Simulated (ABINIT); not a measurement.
# PbI2 (P-3m1): G0W0 in ABINIT against the exchange cutoff

Aim: move the exchange cutoff of a G0W0 run on PbI2 (P-3m1) over a wide range.

Method: PBE and many-body steps on it, plane waves, in ABINIT 10.8.3.

**1. Starting point**

Symmetry: P-3m1, No. 164, trigonal system. The conventional cell has a = 4.555 Å, b = 4.555 Å, c = 6.977 Å, α = 90.00°, β = 90.00°, γ = 120.00°. Pb has 6 I at 3.21 Å nearest. I has 3 Pb at 3.21 Å nearest. Farther neighbours and most contacts between anions are not listed.

As a file:

```cif
data_structure
_symmetry_space_group_name_H-M 'P 1'
_symmetry_Int_Tables_number 1
_cell_length_a 4.5550
_cell_length_b 4.5550
_cell_length_c 6.9770
_cell_angle_alpha 90.000
_cell_angle_beta 90.000
_cell_angle_gamma 120.000
_cell_volume 125.36
loop_
_atom_site_label
_atom_site_type_symbol
_atom_site_fract_x
_atom_site_fract_y
_atom_site_fract_z
_atom_site_occupancy
Pb1 Pb 0.00000 0.00000 0.00000 1
I2 I 0.33333 0.66667 0.26500 1
I3 I 0.66667 0.33333 0.73500 1
```

The cell and positions come from the Crystallography Open Database and are kept as given unless a step says otherwise. Spin-orbit coupling is left out unless a step names it.

**2. Screening, 3×3×2 mesh, 108 bands, screening to 130.6 eV**

This step: ABINIT 10.8.3; RPA screening on PBE, plane waves, norm-conserving pseudopotentials.

The RPA dielectric matrix is built and inverted for each q.

File run.abi:

```
acell 3*1.0 Angstrom
rprim 
  4.554999999978 0.000000000005 0.000000000000
  -2.277499999993 3.944745714217 0.000000000000
  0.000000000000 0.000000000000 6.977000000000
ntypat 2
znucl 82 53
natom 3
typat 1 2 2
xred 
  0.000000000000 0.000000000000 0.000000000000
  0.333333333333 0.666666666667 0.265000000000
  0.666666666667 0.333333333333 0.735000000000
pp_dirpath "pseudos"
pseudos "Pb.upf, I.upf"
ecut 31
ngkpt 3 3 2
nshiftk 1
shiftk 0 0 0
kptopt 1
chksymbreak 0
istwfk *1
occopt 1
irdwfk 1
optdriver 3
nband 108
ecuteps 4.8
inclvkb 2
awtr 1
symchi 1
indata_prefix "in"
outdata_prefix "out"
tmpdata_prefix "tmp"
```

Started as:

```bash
OMP_NUM_THREADS=1 mpirun -n 4 abinit run.abi > log
```

Log:

```text
.Version 10.8.3 of ABINIT. v10.8.2 released Aug 2026.

 Symmetries : space group P-3 m 1 (#164); Bravais hP (primitive hexag.)
[... echo of the input left out ...]
== DATASET  1 ==================================================================
-   mpi_nproc: 4, omp_nthreads: 1 (-1 if OMP is not activated)

--- !DatasetInfo
iteration_state: {dtset: 1, }
dimensions: {natom: 3, nkpt: 6, mband: 108, nsppol: 1, nspinor: 1, nspden: 1, mpw: 7018, }
cutoff_energies: {ecut:  31.0, pawecutdg:  -1.0, }
electrons: {nelect:   2.80000000E+01, charge:   0.00000000E+00, occopt:   1.00000000E+00, tsmear:   1.00000000E-02, }

 SCREENING: Calculation of the susceptibility and dielectric matrices

 Based on a program developped by R.W. Godby, V. Olevano, G. Onida, and L. Reining.
 Incorporated in ABINIT by V. Olevano, G.-M. Rignanese, and M. Torrent.
.Using double precision arithmetic ; gwpc =  8

[... cell and pseudopotentials left out ...]
--------------------------------------------------------------------------------

 ==== K-mesh for the wavefunctions ====
 Number of points in the irreducible wedge :     6
[... list of points left out ...]
 Together with 12 symmetry operations and time-reversal symmetry
 yields    18 points in the full Brillouin Zone.

 ==== Q-mesh for the screening function ====
 Number of points in the irreducible wedge :     6
[... list of points left out ...]
 Together with 12 symmetry operations and time-reversal symmetry
 yields    18 points in the full Brillouin Zone.

 setmesh: FFT mesh size selected  =    25x   25x   45
          total number of points  =        28125

 vcoul_init : cutoff-mode = AUXILIARY_FUNCTION
 q-points for optical limit:   1
     1)      0.000010    0.000020    0.000030

- screening: taking advantage of time-reversal symmetry
- Maximum band index for partially occupied states nbvw = 14
- Remaining bands to be divided among processors   nbcw = 94
- Number of bands treated by each node ~23

 Number of electrons calculated from density =   28.0000; Expected =   28.0000
 average of density, n =  0.033097
 r_s =    1.9322
 omega_plasma =   17.5488 [eV]

 calculating chi0 at frequencies [eV] :
  1    0.000000E+00    0.000000E+00
  2    0.000000E+00    1.754883E+01

--------------------------------------------------------------------------------
  q-point number  1        q = ( 0.000000, 0.000000, 0.000000) [r.l.u.]
--------------------------------------------------------------------------------
[... chi0 elements left out ...]
 For q-point:  0.000010 0.000020 0.000030
  dielectric constant =   6.1300
  dielectric constant without local fields =   7.6654

  Average fulfillment of the sum rule on Im[epsilon] for q-point    1 :     82.62  [%]
[... wings left out ...]
  q-point number  2        q = ( 0.333333, 0.000000, 0.000000) [r.l.u.]
--------------------------------------------------------------------------------
[... chi0 elements left out ...]
  Average fulfillment of the sum rule on Im[epsilon] for q-point    2 :     91.82  [%]

 [... 4 further q-points ...]
```

The job ended after 29 s (4 MPI ranks of Arm Neoverse V1, shared host; peak memory 0.88 GiB; 1.9 min of CPU time).

This step gave:

```yaml
eps_infinity_with_local_fields_on_this_mesh_along_the_program_s_q_direction: 6.13
the_same_without_local_fields: 7.665
plasma_frequency: 17.55 eV
plane_waves_in_the_screening_matrix: 439
```

Local fields lower ε∞ by 20 %. On a Γ-centred mesh this coarse the value itself is usually too large, while a short band sum pulls it down.

**3. 3.1 Ha**

This step: G0W0 on PBE, plane waves, norm-conserving pseudopotentials.

run.abi, as its differences from that of step 2:

```diff
@@ -24,8 +24,17 @@
 irdwfk 1
-optdriver 3
+optdriver 4
 nband 108
+gwcalctyp 0
+ecutsigx 3.1
+symsigma 1
+nkptgw 2
+kptgw 
+  0.0000000000 0.0000000000 0.5000000000
+  0.0000000000 0.0000000000 0.0000000000
+bdgw 
+  12 17
+  12 17
 ecuteps 4.8
-inclvkb 2
-awtr 1
-symchi 1
+irdscr 1
+ppmodel 1
 indata_prefix "in"
```

Log:

```text
.Version 10.8.3 of ABINIT. v10.8.2 released Aug 2026.

 Symmetries : space group P-3 m 1 (#164); Bravais hP (primitive hexag.)
[... echo of the input left out ...]
== DATASET  1 ==================================================================
-   mpi_nproc: 4, omp_nthreads: 1 (-1 if OMP is not activated)

--- !DatasetInfo
iteration_state: {dtset: 1, }
dimensions: {natom: 3, nkpt: 6, mband: 108, nsppol: 1, nspinor: 1, nspden: 1, mpw: 7018, }
cutoff_energies: {ecut:  31.0, pawecutdg:  -1.0, }
electrons: {nelect:   2.80000000E+01, charge:   0.00000000E+00, occopt:   1.00000000E+00, tsmear:   1.00000000E-02, }

 SIGMA: Calculation of the GW corrections

 Based on a program developped by R.W. Godby, V. Olevano, G. Onida, and L. Reining.
 Incorporated in ABINIT by V. Olevano, G.-M. Rignanese, and M. Torrent.
.Using double precision arithmetic ; gwpc =  8

[... cell and pseudopotentials left out ...]
--------------------------------------------------------------------------------

 ==== K-mesh for the wavefunctions ====
 Number of points in the irreducible wedge :     6
[... list of points left out ...]
 Together with 12 symmetry operations and time-reversal symmetry
 yields    18 points in the full Brillouin Zone.

 ==== Q-mesh for screening function ====
 Number of points in the irreducible wedge :     6
[... list of points left out ...]
 Together with 12 symmetry operations and time-reversal symmetry
 yields    18 points in the full Brillouin Zone.

 vcoul_init : cutoff-mode = AUXILIARY_FUNCTION
 q-points for optical limit:   1
     1)      0.000010    0.000020    0.000030
 setmesh: FFT mesh size selected  =    25x   25x   45
          total number of points  =        28125

 Number of electrons calculated from density =   28.0000; Expected =   28.0000
 average of density, n =  0.033097
 r_s =    1.9322
 omega_plasma =   17.5488 [eV]

 === KS Band Gaps ===
  >>>> For spin  1
   Minimum direct gap =   2.2206 [eV], located at k-point      :   0.0000  0.0000  0.5000
   Fundamental gap    =   2.2206 [eV], Top of valence bands at :   0.0000  0.0000  0.5000
                                       Bottom of conduction at :   0.0000  0.0000  0.5000
 SIGMA fundamental parameters:
 PLASMON POLE MODEL  1
 number of plane-waves for SigmaX                  221
 number of plane-waves for SigmaC and W            221
 number of plane-waves for wavefunctions          6957
 number of bands                                   108
 number of independent spin polarizations            1
 number of spinorial components                      1
 number of k-points in IBZ                           6
 number of q-points in IBZ                           6
 number of symmetry operations                      12
 number of k-points in BZ                           18
 number of q-points in BZ                           18
 number of frequencies for dSigma/dE                 9
 frequency step for dSigma/dE [eV]                0.25
 number of omega for Sigma on real axis              0
 max omega for Sigma on real axis  [eV]           0.00
 zcut for avoiding poles [eV]                     0.10

 EPSILON^-1 parameters (SCR file):
 dimension of the eps^-1 matrix on file            439
 dimension of the eps^-1 matrix used               221
 number of plane-waves for wavefunctions          6957
 number of bands                                   108
 number of q-points in IBZ                           6
 number of frequencies                               2
 number of real frequencies                          1
 number of imag frequencies                          1

 matrix elements of self-energy operator (all in [eV])

 Perturbative Calculation

--- !SelfEnergy_ee
iteration_state: {dtset: 1, }
kpoint     : [   0.000,    0.000,    0.500, ]
spin       : 1
KS_gap     :    2.221
QP_gap     :    2.686
Delta_QP_KS:    0.465
data: !SigmaeeData |
     Band     E0 <VxcDFT>   SigX SigC(E0)      Z dSigC/dE  Sig(E)    E-E0       E
       12   0.543 -11.450 -13.908   2.111   0.780  -0.282 -11.721  -0.271   0.273
       13   0.543 -11.450 -13.908   2.111   0.780  -0.282 -11.721  -0.271   0.273
       14   1.299 -11.859 -13.477   1.522   0.789  -0.268 -11.935  -0.076   1.223
       15   3.520  -8.922  -5.621  -2.822   0.811  -0.233  -8.533   0.389   3.909
       16   4.474 -10.002  -6.715  -2.683   0.805  -0.243  -9.516   0.486   4.959
       17   4.474 -10.002  -6.715  -2.683   0.805  -0.243  -9.516   0.486   4.959

--- !SelfEnergy_ee
iteration_state: {dtset: 1, }
kpoint     : [   0.000,    0.000,    0.000, ]
spin       : 1
KS_gap     :    3.170
QP_gap     :    3.904
Delta_QP_KS:    0.734
data: !SigmaeeData |
     Band     E0 <VxcDFT>   SigX SigC(E0)      Z dSigC/dE  Sig(E)    E-E0       E
[...]
15   3.762  -9.089  -5.756  -2.809   0.808  -0.237  -8.666   0.423   4.186
       16   4.664 -10.191  -6.823  -2.719   0.803  -0.246  -9.671   0.520   5.184
       17   4.664 -10.191  -6.823  -2.719   0.803  -0.246  -9.671   0.520   5.184

== END DATASET(S) ==============================================================
================================================================================

 -outvars: echo values of variables after computation  --------
           etotal      0.0000000000E+00
            nband         108
             nkpt           6
          spgroup         164
 [... the other variables as echoed above ...]

 Calculation completed.
```

The job ended after 7.9 s (4 MPI ranks; peak memory 0.74 GiB).

This step gave:

```yaml
g0w0_gap_on_the_points_computed: 2.686 eV
starting_gap_on_the_mesh: 2.221 eV
k_of_the_valence_top: 0, 0, 0.5
k_of_the_conduction_bottom: 0, 0, 0.5
z_at_the_valence_top: 0.789
z_at_the_conduction_bottom: 0.811
least_direct_g0w0_gap_on_the_computed_points: 2.686 eV
```

**4. 6.2 Ha**

run.abi, as its differences from that of step 3:

```diff
@@ -27,3 +27,3 @@
 gwcalctyp 0
-ecutsigx 3.1
+ecutsigx 6.2
 symsigma 1
```

Log:

```text
.Version 10.8.3 of ABINIT. v10.8.2 released Aug 2026.

 Symmetries : space group P-3 m 1 (#164); Bravais hP (primitive hexag.)
[... echo of the input left out ...]
== DATASET  1 ==================================================================
-   mpi_nproc: 4, omp_nthreads: 1 (-1 if OMP is not activated)

--- !DatasetInfo
iteration_state: {dtset: 1, }
dimensions: {natom: 3, nkpt: 6, mband: 108, nsppol: 1, nspinor: 1, nspden: 1, mpw: 7018, }
cutoff_energies: {ecut:  31.0, pawecutdg:  -1.0, }
electrons: {nelect:   2.80000000E+01, charge:   0.00000000E+00, occopt:   1.00000000E+00, tsmear:   1.00000000E-02, }

 SIGMA: Calculation of the GW corrections

 Based on a program developped by R.W. Godby, V. Olevano, G. Onida, and L. Reining.
 Incorporated in ABINIT by V. Olevano, G.-M. Rignanese, and M. Torrent.
.Using double precision arithmetic ; gwpc =  8

[... cell and pseudopotentials left out ...]
--------------------------------------------------------------------------------

 ==== K-mesh for the wavefunctions ====
 Number of points in the irreducible wedge :     6
[... list of points left out ...]
 Together with 12 symmetry operations and time-reversal symmetry
 yields    18 points in the full Brillouin Zone.

 ==== Q-mesh for screening function ====
 Number of points in the irreducible wedge :     6
[... list of points left out ...]
 Together with 12 symmetry operations and time-reversal symmetry
 yields    18 points in the full Brillouin Zone.

 vcoul_init : cutoff-mode = AUXILIARY_FUNCTION
 q-points for optical limit:   1
     1)      0.000010    0.000020    0.000030
 setmesh: FFT mesh size selected  =    27x   27x   48
          total number of points  =        34992

 Number of electrons calculated from density =   28.0000; Expected =   28.0000
[...]
number of omega for Sigma on real axis              0
 max omega for Sigma on real axis  [eV]           0.00
 zcut for avoiding poles [eV]                     0.10

 EPSILON^-1 parameters (SCR file):
 dimension of the eps^-1 matrix on file            439
 dimension of the eps^-1 matrix used               439
 number of plane-waves for wavefunctions          6957
 number of bands                                   108
 number of q-points in IBZ                           6
 number of frequencies                               2
 number of real frequencies                          1
 number of imag frequencies                          1

 matrix elements of self-energy operator (all in [eV])

 Perturbative Calculation

--- !SelfEnergy_ee
iteration_state: {dtset: 1, }
kpoint     : [   0.000,    0.000,    0.500, ]
spin       : 1
KS_gap     :    2.221
QP_gap     :    2.792
Delta_QP_KS:    0.571
data: !SigmaeeData |
     Band     E0 <VxcDFT>   SigX SigC(E0)      Z dSigC/dE  Sig(E)    E-E0       E
       12   0.543 -11.450 -13.985   2.082   0.779  -0.284 -11.803  -0.353   0.190
       13   0.543 -11.450 -13.985   2.082   0.779  -0.284 -11.803  -0.353   0.190
       14   1.299 -11.859 -13.736   1.493   0.788  -0.270 -12.162  -0.303   0.996
[...]
--- !SelfEnergy_ee
iteration_state: {dtset: 1, }
kpoint     : [   0.000,    0.000,    0.000, ]
spin       : 1
KS_gap     :    3.170
QP_gap     :    3.873
Delta_QP_KS:    0.704
data: !SigmaeeData |
     Band     E0 <VxcDFT>   SigX SigC(E0)      Z dSigC/dE  Sig(E)    E-E0       E
[...]
16   4.664 -10.191  -7.029  -2.717   0.802  -0.247  -9.834   0.357   5.021
       17   4.664 -10.191  -7.029  -2.717   0.802  -0.247  -9.834   0.357   5.021

== END DATASET(S) ==============================================================
================================================================================

 -outvars: echo values of variables after computation  --------
           etotal      0.0000000000E+00
            nband         108
             nkpt           6
          spgroup         164
 [... the other variables as echoed above ...]

 Calculation completed.
```

Elapsed: 21 s, on 4 MPI ranks; peak memory 0.97 GiB.

Numbers from this step:

* G0W0 gap on the points computed: 2.792 eV
* starting gap on the mesh: 2.221 eV
* k of the valence top: 0, 0, 0.5
* k of the conduction bottom: 0, 0, 0.5
* Z at the valence top: 0.788
* Z at the conduction bottom: 0.811
* least direct G0W0 gap on the computed points: 2.792 eV

(Continued in part 2 of 2.)

[Paths, hosts, dates, memory and timing lines, banners, echoed tables and standing remarks are left out of the program output.]

[Logs are printed without paths, hosts, clocks, repeated set-up lines and the standing remarks that a program may print on its own settings, such as how far it seeks lower states.]

[Runs of the session that timed out or met a known fault of the program may be left out.]

[Hosts, paths, dates, database ids (printed as entryN), source tags and the programs' standing remarks are cut or masked in the printed files.]

[G0W0 gaps are taken among the corrected bands and points alone; a level outside them can change the order at an edge.]

[Where the unnamed code stands beside ABINIT at settings called matched, ABINIT's density can come from a denser mesh and the files from another edition; pairs whose starting gaps differed by over 0.03 eV were left out, so agreement reads better than it is.]
